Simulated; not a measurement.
# Ga_Ca (0) in a 54-atom cell of CaO (Fm-3m), part 2 of 2

Aim: the structure, spin and electronic states of Ga_Ca in CaO (Fm-3m) with charge 0. The model is a cell of 54 host atoms with 1 Ca taken out and 1 Ga put in.

Plane-wave PAW DFT, r2SCAN; relaxation and single points of a defect supercell.

So far: The structure; Geometry, r2SCAN.

## 3. Single point on the relaxed structure

Level of this step: plane-wave PAW DFT, r2SCAN; single point of a neutral defect supercell on the structure relaxed with r2SCAN; PAW set soft_1.

The relaxed structure is kept and the sampling changed to a 2×2×2 shifted mesh. This run also reports how far each state near the gap is spread, and the spin density at the nuclei.

The sampling is now a 2×2×2 shifted mesh.

Contents of q0_M1.point/input.yaml:

```yaml
crystal:
  checkpoint: "../q0_M1.relax.run"
  host: checkpoint
basis:
  ecutwfc: 500
  xc_grid: 2
hamiltonian:
  xc: r2scan
  pseudopotentials: { kind: paw, paw: { folder: soft_1 } }
kpoints:
  mp_grid: { grid: [2, 2, 2], shift: [0.5, 0.5, 0.5] }
magnetization:
  spin_polarized: true
  initial_magnetization: 1
  spin_locking: { lock_magnetization: hard }
scf:
  occupations: { method: fermi_dirac, width: 0.01 }
  max_iter: 100
output:
  forces: true
  eigenvalues: true
  charged_corrections:
    epsilon: 3.85
    static_epsilon: 16.67
    defect_position: [0.666667, 0.666667, 0.333333]
  eigenstates: { localisation: true }
  populations: true
  efg: {}
checkpoint:
  read: "../q0_M1.relax.run"
  write: "../q0_M1.point.run"
  compress: false
  write_wavefunctions: false
  write_every: 100000
```

Command:

```
> dft run input.yaml --threads 4 --pin off --max-ram 7536MiB --backend cpu --events-out ev --progress --plain --runs-dir out
```

Numbers of over 12 decimals in the logs are rounded to 6 here.

Output:

```text
[...]
Warning: the atoms were moved onto the symmetric positions of the space group found under crystal.symmetry.tolerance 1.0e-5 (fractional; [...]
[...]
Warning: checkpoint.read: the run can stay near the saved state's solution: 44 site(s) moved relative to the saved geometry (max |Δs| = 4.568e-6 fractional); [...]
crystal.checkpoint: the structure is that of <dir>, a `relax` run, at its step 10: its result, under r2scan at a charge of 0 e; 54 atoms read, 0 with a starting moment; crystal.structure_sha256 for this input is
[...]
Crystal: 54 atoms, lattice volume = 744.345 Å³
Basis set: ecut = 500 eV, 18883 PW (Γ), exchange–correlation on 150×150×150 points (8 copies of the dense FFT grid, shifted against one another)
Bands: 272, of which v1, the nominal top of the filled ones, is band 218 counted from 1 (217 counted from 0)
Symmetry: 2 space group operations
[...]
k-points: 3 of 8 (time reversal used)
[...]
Starting moments: Σ|m| = 1 μB on 54 of 54 sites; this step starts from the density that it was given
[...]
SCF iter   8: F=-66604.223256 eV  HF=-66604.223256 eV  |F-HF|=2.53e-9  |Δ(HF+E_count)|=   3.93e-9  Δρ=7.16e-7 (↑7.11e-7 ↓7.16e-7)  dr2=1.05e-8  dr2_τ=2.18e-10  dr2_m=3.04e-10  M=1.000 μB ∫|m|=1.223 μB  ethr=1.21e-11  ⟨swp⟩=3.0  Hψ=3477  notcnv=0
SCF 1 converged in 8 iterations: F = -66604.223256 eV  dr2 = 1.05e-8
[...]
this state was not tested for a lower state beside it, because the mixer in use, unlike msr1, does not test its closes by its own steps (another_mixer; see scf.mixing.algorithm and scf.lower_state_search)
SCF converged after 8 iterations
Magnetization: 1.0000 μB (218.0000 up, 217.0000 down)
Absolute magnetization: 1.1499 μB (∫|ρ↑−ρ↓|, with the PAW one-centre terms)
[...]
Per-site moments (μB) at R_I (Å): [(0.0031091, 0.931475), (0.00048382, 0.987945), (-1.504316918260668e-5, 0.988415), [... 51 left out ...]
Free energy (F): -66604.223256 eV
[...]
Internal energy: -66604.223256 eV  (E = F + TS)
E sigma→0 (E₀):  -66604.223256 eV
Fermi energy:    10.431141 (↑ 10.877522, ↓ 9.155212) eV
[...]
--- Forces (eV/Å), atoms counted from 1 ---
  atom   1  Ca     0.00253896     0.00222001    -0.00084837
  atom   2  O     -0.00645995    -0.00672950    -0.00144068
  [... 12 atoms left out ...]
  atom  15  Ca    -0.00075343     0.00425434     0.00344582
  [... 12 atoms left out ...]
  atom  28  O     -0.00552394    -0.00515378    -0.03764856
  [... 3 atoms left out ...]
  atom  32  O     -0.00559649    -0.03863844    -0.00559649
  [... 1 atom left out ...]
  atom  34  O      0.01258781    -0.00232793    -0.00217132
  [... 4 atoms left out ...]
  atom  39  Ca     0.00391873    -0.00083136     0.00391873
  [... 4 atoms left out ...]
  atom  44  O     -0.03764856    -0.00515378    -0.00552394
  [... 1 atom left out ...]
  atom  46  O     -0.00218109     0.01082913    -0.00218109
  [... 3 atoms left out ...]
  atom  50  O     -0.00217132    -0.00232793     0.01258781
  atom  51  Ga     0.01248509     0.01134484     0.01248509
  [... 1 atom left out ...]
  atom  53  Ca     0.00344582     0.00425434    -0.00075343
  [... 1 atom left out ...]
  max |Σ_I F_I| component: 2.10e-2 eV/Å
--- PAW observables at the nuclei: V_zz in 10²¹ V/m², potentials from the cell's mean, atoms counted from 1 ---
  [... 28 lines on atoms farther from the defect left out ...]
  atom  15  Ca V_zz =    +1.024937   η = 0.3506   by run symmetry: allowed
            electrostatic potential = -2216.690175 V   contact ρ = 41613.952476 e/Å³   contact ρ_s (e/Å³): all electrons -0.014328, valence -0.015800
  [... 24 lines on atoms farther from the defect left out ...]
  atom  28  O  V_zz =    +5.548038   η = 0.0118   by run symmetry: allowed
[...]
atom  32  O  V_zz =    +5.549693   η = 0.0118   by run symmetry: allowed
[...]
atom  34  O  V_zz =    +0.655406   η = 0.1009   by run symmetry: allowed
[...]
atom  39  Ca V_zz =    +1.023842   η = 0.3527   by run symmetry: allowed
[...]
atom  44  O  V_zz =    +5.548038   η = 0.0118   by run symmetry: allowed
[...]
atom  46  O  V_zz =    +0.653905   η = 0.1019   by run symmetry: allowed
[...]
atom  50  O  V_zz =    +0.655406   η = 0.1009   by run symmetry: allowed
[...]
atom  51  Ga V_zz =    -1.727683   η = 0.0036   by run symmetry: allowed
[...]
atom  53  Ca V_zz =    +1.024937   η = 0.3506   by run symmetry: allowed
[...]
--- Band table (eV; the first three rows and the last of 6) ---
[...]
[... further k-points left out ...]
--- Löwdin populations: 54 sites ---
  site symbol       q [e]    m [muB]
     0     Ca      8.3331     0.0014
     1      O      7.3656     0.0006
  [... 12 atoms left out ...]
    14     Ca      8.3311     0.0009
  [... 12 atoms left out ...]
    27      O      7.1544     0.0686
  [... 3 atoms left out ...]
    31      O      7.1543     0.0686
  [... 1 atom left out ...]
    33      O      7.3055     0.0632
  [... 4 atoms left out ...]
    38     Ca      8.3311     0.0009
  [... 4 atoms left out ...]
    43      O      7.1544     0.0686
  [... 1 atom left out ...]
    45      O      7.3055     0.0633
  [... 3 atoms left out ...]
    49      O      7.3055     0.0632
    50     Ga     12.6491     0.5363
  [... 1 atom left out ...]
    52     Ca      8.3311     0.0009
  [... 1 atom left out ...]
  spilling = 0.017558 (of n_electrons = 435.000000)
```

It took 2.9 min on 4 threads of Arm Neoverse V1, shared host; peak memory 5.1 GiB.

Under r2SCAN at a 2×2×2 shifted mesh the largest force component on this structure is 0.04 eV/Å.

From eigenstates.tsv, first k-point; energies on the run's zero. The participation number counts the atoms that a state is spread over, of 54; bands count from 0.

```
spin  band  energy (eV)  occupation  participation  largest share on  share
down   211        7.019        1.00           18.6               O46   0.10
down   212        7.107        1.00           10.9               O34   0.20
down   213        7.107        1.00           10.9               O46   0.26
down   214        7.122        1.00           27.8               O52   0.05
down   215        7.306        1.00           20.1               O34   0.12
down   216        7.306        1.00           20.1               O46   0.14
down   217       10.997        0.00            5.2              Ga51   0.40
down   218       12.130        0.00           44.5               Ca5   0.03
down   219       12.142        0.00           44.2              Ca31   0.03
down   220       12.142        0.00           44.2              Ca27   0.03
down   221       12.592        0.00           42.9               Ca7   0.04
  up   212        7.013        1.00           14.4               O34   0.16
  up   213        7.013        1.00           14.4               O46   0.21
  up   214        7.102        1.00           26.7               O52   0.06
  up   215        7.267        1.00           27.6               O46   0.06
  up   216        7.267        1.00           27.6               O34   0.05
  up   217        9.813        1.00            5.1              Ga51   0.39
  up   218       12.128        0.00           44.6               Ca5   0.03
  up   219       12.139        0.00           44.2              Ca31   0.03
  up   220       12.139        0.00           44.3              Ca27   0.03
  up   221       12.586        0.00           42.9               Ca7   0.04
  up   222       12.617        0.00           41.5               Ca7   0.05
```

Under r2SCAN at the first k-point of a 2×2×2 shifted mesh, the highest filled state is spin up, spread over 5 of 54 atoms, and the lowest empty one, 1.18 eV above it, is spin down, spread over 5 of 54 atoms.

Valence electrons by atom (Löwdin), nearest atoms first, with the excess over far atoms of the same element, which can also hold differences between inequivalent host sites (the log counts sites from 0):

```
atom  distance from the centre (Å)  electrons  excess
Ga51                          0.40     12.649       -
 O28                          2.26      7.154  -0.212
 O44                          2.26      7.154  -0.212
 O32                          2.26      7.154  -0.212
 O46                          2.57      7.306  -0.061
 O34                          2.57      7.306  -0.061
 O50                          2.57      7.306  -0.061
Ca53                          3.30      8.331  -0.004
```

The largest moments in the atoms' spheres: Ga51 0.17, O46 0.07, O34 0.07, O50 0.07, O44 0.07, O28 0.07 μB.

Isotropic hyperfine couplings from the contact spin densities (Fermi contact term with core polarisation, no dipolar part), the largest:

```
atom  isotope  distance from the centre (Å)  contact spin density (e/Å³)  A (MHz)
Ga51     69Ga                          0.40                         38.9   6198.5
 O28      17O                          2.26                        0.756    -67.9
 O44      17O                          2.26                        0.756    -67.9
 O32      17O                          2.26                        0.756    -67.9
 O46      17O                          2.57                        0.592    -53.2
 O34      17O                          2.57                        0.592    -53.1
 O50      17O                          2.57                        0.592    -53.1
Ca11     43Ca                          4.83                        0.108     -4.8
 Ca1     43Ca                          4.83                        0.108     -4.8
Ca23     43Ca                          4.83                        0.108     -4.8
```

From the caveats of place-levels on the r2SCAN run of this state at a 2×2×2 shifted mesh, each cut to its opening words:

- charge 0 (1 μB): its alignment with the host at atomic sites is doubtful: the cell is too small to show whether the defect's potential has decayed: take a larger one
- charge 0 (1 μB): the far atoms show a dipole or second moment of the defect's charge, for which the correction takes or leaves out 0.073 eV: further moments aren't read, and [...]
- charge 0 (1 μB): flagged: stability check not made

## 4. Outcome

```yaml
charge: 0
total_moment: 1.00 μB, locked in the input
energy_gained_in_the_first_finished_relaxation_of_this_state_as_set_up: 0.80 eV, from the randomly displaced start
largest_displacement_from_the_ideal_sites: 0.39 Å
neighbours_of_ga51: O 2.04, O 2.04, O 2.05, O 2.82, O 2.82, O 2.82 Å
move_of_ga51_off_its_site: 0.39 Å
highest_filled_state_at_the_first_k_point: spin up, spread over 5 of 54 atoms
lowest_empty_state_at_the_first_k_point: 1.18 eV above it, spin down, spread over 5 of 54 atoms
largest_moment_in_an_atom_s_sphere: 0.17 μB on Ga51
largest_contact_hyperfine_coupling: 6198 MHz (69Ga, Ga51)
```

In words: At charge 0 the cell relaxes by 0.80 eV from its start (a figure that depends in part on that start) in its first finished relaxation; after the last one (r2SCAN) atoms stand up to 0.39 Å from the ideal sites; at the first k-point the highest filled state is spread over 5 of 54 atoms and the lowest empty one lies 1.18 eV above it. place-levels (r2SCAN) holds charge 0 at 1 μB, and puts (+1/0) at 3.15 eV (no change of the lowest state) and (0/−1) at 2.88 eV (no change of the lowest state) above the valence top, with a gap of 4.20 eV. The energy fell by 0.800 eV from the randomly displaced start; against the sites as typed, Ga51 ends farthest off, by 0.39 Å, once the mean shift is taken out. Limits: r2SCAN makes the gap too small and tends to spread out bound carriers.

[Logs are printed without paths, hosts, clocks, repeated set-up lines and the standing remarks that a program may print on its own settings, such as how far it seeks lower states.]

[Hosts, paths, dates, database ids (printed as entryN), source tags and the programs' standing remarks are cut or masked in the printed files.]

[A defect's name tells the site on which it was built; relaxed atoms can leave that site.]

[For some hosts the program warned that the k-mesh of the response run may be too coarse for force constants and the static dielectric constant; such warnings are not shown here.]
